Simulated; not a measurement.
Entries from a set of simulations; values are calculated unless marked as measured.

```json
{"subject": "Lattice dynamics of MnO2 (I4/m)", "lattice_ang": [[-4.8509, 4.8509, 1.418], [4.8509, -4.8509, 1.418], [4.8509, 4.8509, -1.418]], "atoms": [["Mn", 0.6518, 0.8321, 0.4839], ["Mn", 0.8321, 0.3482, 0.1803], ["Mn", 0.3482, 0.1679, 0.5161], ["Mn", 0.1679, 0.6518, 0.8197], ["O", 0.1555, 0.2033, 0.3588], ["O", 0.2033, 0.8445, 0.0478], ["O", 0.8445, 0.7967, 0.6412], ["O", 0.7967, 0.1555, 0.9522], ["O", 0.1647, 0.4579, 0.6226], ["O", 0.4579, 0.8353, 0.2931], ["O", 0.8353, 0.5421, 0.3774], ["O", 0.5421, 0.1647, 0.7069]], "method": "DFT PBEsol, scalar-relativistic, plane waves, PAW", "program": "unnamed code", "settings_of_one_run": "cutoff 420 eV, 12×12×12 k-mesh, Gaussian occupations, smearing width 0.02 eV, collinear spin, starting moments 2.66 2.66 2.66 2.66 0 0 0 0 0.13 0.13 0.13 0.13 μB", "cost": "4 runs, 6.3 min in all on 1 × NVIDIA GB200 with 16 threads of Arm Neoverse V2, shared host (the runs of this entry)", "notes": "In doubt: warnings of the run leave room for a lower electronic state (in some of the runs), so energies may not be the lowest and differences between runs may mislead. The run is spin-polarised, with a total moment of 12.00 μB a cell (absolute 12.22). The program’s warnings: magnetic order settling ended. The ferromagnetic order comes from parallel starting moments and need not be the ground state. These are harmonic frequencies at zero temperature: anharmonic shifts, linewidths and thermal expansion are left out.", "results": {"space_group_after_relaxation_within_0p01_a": "I4/m", "volume_per_atom": "11.1 Å³", "gap_on_the_k_mesh": "0.562 eV", "highest_optical_mode_at_the_zone_centre_no_lo_to_term": "751 cm⁻¹", "top_of_the_zone_centre_spectrum_with_the_field": "751 cm⁻¹", "lowest_optical_zone_centre_mode": "139 cm⁻¹", "mean_high_frequency_dielectric_constant": "8.68", "mean_static_dielectric_constant": "16.7", "largest_born_charge_third_of_the_trace": "4.54 e", "imaginary_modes_at_gamma_the_only_wavevector_solved": "none", "net_magnetic_moment_of_the_cell_as_run": "12.0 μB"}}
```

[Logs are printed without paths, hosts, clocks, repeated set-up lines and the standing remarks that a program may print on its own settings, such as how far it seeks lower states.]

[Hosts, paths, dates, database ids (printed as entryN), source tags and the programs' standing remarks are cut or masked in the printed files.]
